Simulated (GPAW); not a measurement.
# Energy-loss spectra of TlBr at finite momentum

What would EELS show for TlBr at finite q?

Method: DFT, PBE, plane-wave PAW (GPAW data sets), scalar-relativistic, RPA, finite momentum transfer, in GPAW 26.7.0.

### 1. The starting structure

Symmetry: Pm-3m, No. 221, cubic system. Conventional cell: a = 3.980 Å, b = 3.980 Å, c = 3.980 Å, α = 90.00°, β = 90.00°, γ = 90.00°. Tl has 8 Br at 3.45 Å nearest. Nearest to Br lie 8 Tl at 3.45 Å. Farther neighbours and most contacts between anions are not listed.

As a file:

```xyz
2
Lattice="3.9800 0.0000 0.0000 0.0000 3.9800 0.0000 0.0000 0.0000 3.9800" Properties=species:S:1:pos:R:3 pbc="T T T"
Tl    0.0000    0.0000    0.0000
Br    1.9900    1.9900    1.9900
```

### 2. Bands for the response

The response needs many more empty bands than the density does.

This step: DFT, PBE, plane-wave PAW (GPAW data sets), scalar-relativistic, bands at fixed density (GPAW 26.7.0).

The input, nscf.py:

```python
from ase.dft.bandgap import bandgap
from gpaw import GPAW, FermiDirac

calc = GPAW('gs.gpw').fixed_density(kpts={'size': (9, 9, 9), 'gamma': True}, nbands=63, convergence={'bands': 57},
                                    occupations=FermiDirac(0.001), txt='nscf.txt')
print('gap (eV)', bandgap(calc, output=None)[0])
print('direct gap (eV)', bandgap(calc, direct=True, output=None)[0])
print('top band over the Fermi level (eV)', min(calc.get_eigenvalues(kpt=k)[56] for k in range(len(calc.get_ibz_k_points()))) - calc.get_fermi_level())
calc.write('full.gpw', mode='all')
```

Command:

```
OMP_NUM_THREADS=1 python nscf.py
```

Numbers of over 12 decimals in the logs are rounded to 6 here.

The program printed:

```text
Diagonalizing LCAO Hamiltonian
Converting LCAO to pw mode
convergence criteria:
- Maximum integral of absolute [eigenst]ate change: 4e-08 eV^2 / valence electron
maximum number of iterations: 150

SCF iterations
|iter     |      energy | eigst |  dens |
|iter:   1||             | +3.91 |       |
|iter:   2||             | +2.66 |       |
|iter:   3||             | +1.54 |       |
[...]
|iter:  12||             | -6.78 |       |
|iter:  13||             | -7.19 |       |
|iter:  14||             | -7.49c|       |
SCF steps: 14
  __  _  _
 | _ |_)|_||  |
 |__||  | ||/\| - 26.7.0

Versions:
  Python: 3.12.14
  ASE:    3.29.0
  Numpy:  2.5.5
  Scipy:  1.18.1
  Libxc:  7.0.0

Input parameters:
  mode=PW(ecut=500.0),
  convergence={'bands': 57},
  gpts=array([21, 21, 21]),
  kpts=MonkhorstPack(size=(9, 9, 9), gamma=True),
  maxiter=150,
  nbands=63,
  occupations=Occupations(name='fermi-dirac', width=0.001, fixmagmom=False),
  parallel={},
  xc=XC(name='PBE')

--- standard output ---
gap (eV) 2.091074
direct gap (eV) 2.091074
top band over the Fermi level (eV) 41.288558
```

The job ended after 76 s (1 thread of Arm Neoverse V2, shared host; peak memory 0.21 GiB).

Numbers from this step:

```
gap on the k-mesh      : 2.091 eV
direct gap on the mesh : 2.091 eV
```

### 3. Loss at finite momentum

The inverse dielectric function at finite momentum is what electrons and inelastic X-rays measure.

This step: DFT, PBE, plane-wave PAW (GPAW data sets), scalar-relativistic, RPA, finite momentum transfer (GPAW 26.7.0).

The input, eels.py:

```python
import numpy as np
from gpaw.response.df import DielectricFunction

df = DielectricFunction('full.gpw', frequencies={'type': 'nonlinear', 'domega0': 0.03, 'omega2': 8},
                        ecut=50,
                        eta=0.15,
                        nbands=57,
                        txt='df.txt')
for i, q_c in enumerate([[0.1111111111, 0.0000000000, 0.0000000000], [0.2222222222, 0.0000000000, 0.0000000000], [0.3333333333, 0.0000000000, 0.0000000000], [0.4444444444, 0.0000000000, 0.0000000000]]):
    df.get_eels_spectrum(xc='RPA', q_c=np.array(q_c), filename=f'eels_{i}.csv')
```

Command:

```
OMP_NUM_THREADS=1 python eels.py
```

The program printed:

```text
Using integrator: PointIntegrator
NonLinearFrequencyDescriptor(from 0.000 to 59.487 eV, 487 points)
Nonperiodic BCs:  [False False False]
Using integrator: PointIntegrator
NonLinearFrequencyDescriptor(from 0.000 to 59.487 eV, 487 points)
Nonperiodic BCs:  [False False False]

Calculating chi0 body with:
    Ground state adapter containing:
    Number of spins: 1
    Number of kpoints: 729
    Number of irreducible kpoints: 35
    Number of completely occupied states: 10
    Number of partially occupied states: 10

    Linear response parametrization:
    q_c: [0.1111111111, 0.0, 0.0]
    Number of frequency points: 487
    Planewave cutoff: 50.0
    Number of bands: 57
    Number of planewaves: 53
    Broadening (eta): 0.15

Integrating chi0 body.

Symmetries of q_c:
    Direct symmetries (Uq -> q): 8
    Indirect symmetries (TUq -> q): 0
In total 8 allowed symmetries.

135 groups of equivalent kpoints. 81.481481% reduction.

Integral kind: spectral function
```

Run time: 51 s. Hardware: 1 thread; peak memory 0.28 GiB.

Read-outs, printed or worked out from the files:

| Item | Value |
| --- | --- |
| centre of weight of the strongest loss peak in the window | 17.35 eV |

The loss function −Im 1/ε(q,E) has structure finer than the step of the table below, so its rows give means over 1 eV, whole bins alone (the curve runs from 0 to 36 eV). Peaks (eV: height): q = 0.18 Å⁻¹ 8.1: 0.711, 11.9: 0.873, 17.3: 1.70; q = 0.35 Å⁻¹ 8.8: 0.768, 17.4: 1.74; q = 0.53 Å⁻¹ 8.8: 0.866, 17.4: 1.65; q = 0.70 Å⁻¹ 8.9: 0.752, 17.4: 1.48, 22.6: 0.937.

The momentum lies along (1.00, 0.00, 0.00). The loss function −Im 1/ε(q,E) by energy loss; means over each step:

| energy loss (eV) | q = 0.18 Å⁻¹ | q = 0.35 Å⁻¹ | q = 0.53 Å⁻¹ | q = 0.70 Å⁻¹ |
| --- | --- | --- | --- | --- |
| 1 | 0.00228 | 0.00194 | 0.00170 | 0.00152 |
| 2 | 0.0108 | 0.00572 | 0.00418 | 0.00355 |
| 3 | 0.0323 | 0.0248 | 0.0166 | 0.0105 |
| 4 | 0.0608 | 0.0551 | 0.0455 | 0.0428 |
| 5 | 0.115 | 0.120 | 0.115 | 0.0978 |
| 6 | 0.199 | 0.202 | 0.201 | 0.193 |
| 7 | 0.280 | 0.254 | 0.265 | 0.283 |
| 8 | 0.585 | 0.555 | 0.478 | 0.409 |
| 9 | 0.501 | 0.619 | 0.695 | 0.657 |
| 10 | 0.549 | 0.468 | 0.401 | 0.357 |
| 11 | 0.739 | 0.570 | 0.441 | 0.383 |
| 12 | 0.778 | 0.659 | 0.504 | 0.369 |
| 13 | 0.630 | 0.607 | 0.513 | 0.431 |
| 14 | 0.687 | 0.643 | 0.597 | 0.533 |
| 15 | 0.771 | 0.784 | 0.729 | 0.624 |
| 16 | 0.796 | 0.775 | 0.751 | 0.676 |
| 17 | 1.40 | 1.36 | 1.26 | 1.10 |
| 18 | 1.08 | 1.09 | 1.06 | 0.976 |
| 19 | 0.810 | 0.794 | 0.817 | 0.837 |
| 20 | 0.706 | 0.710 | 0.707 | 0.706 |
| 21 | 0.639 | 0.650 | 0.698 | 0.758 |
| 22 | 0.588 | 0.663 | 0.747 | 0.837 |
| 23 | 0.587 | 0.643 | 0.745 | 0.834 |
| 24 | 0.670 | 0.692 | 0.707 | 0.732 |
| 25 | 0.643 | 0.662 | 0.661 | 0.664 |
| 26 | 0.567 | 0.575 | 0.587 | 0.590 |
| 27 | 0.512 | 0.514 | 0.517 | 0.543 |
| 28 | 0.398 | 0.412 | 0.439 | 0.469 |
| 29 | 0.385 | 0.381 | 0.378 | 0.380 |
| 30 | 0.429 | 0.401 | 0.392 | 0.399 |
| 31 | 0.458 | 0.448 | 0.435 | 0.435 |
| 32 | 0.395 | 0.404 | 0.411 | 0.411 |
| 33 | 0.428 | 0.415 | 0.419 | 0.416 |
| 34 | 0.327 | 0.333 | 0.334 | 0.331 |
| 35 | 0.324 | 0.324 | 0.328 | 0.333 |

### 4. Results

```json
{
  "centre of weight of the strongest loss peak in the window (loss at finite momentum, q = 0.17 per Å)": "17.4 eV"
}
```

**Reading.** At q = 0.18 Å⁻¹ the loss function has distinct maxima near 11.1 eV, 12.0 eV, 17.3 eV and 24.4 eV. Loss at finite momentum: the centre of weight of the main loss peak, taken over the points above half height, moves from 17.4 eV at q = 0.18 Å⁻¹ to 17.7 eV at 0.70 Å⁻¹. Heights and fine structure depend on the k-mesh and the broadening typed. Spin-orbit coupling is left out although heavy atoms are present. The window ends at 36 eV, and stronger loss can lie above it. Excitons are missing, and the PBE gap sets the onset of loss too low as a rule.

[Machine, clock and banner lines and Python warnings are left out of the logs.]

[Logs are printed without paths, hosts, clocks, repeated set-up lines and the standing remarks that a program may print on its own settings, such as how far it seeks lower states.]

[Hosts, paths, dates, database ids (printed as entryN), source tags and the programs' standing remarks are cut or masked in the printed files.]
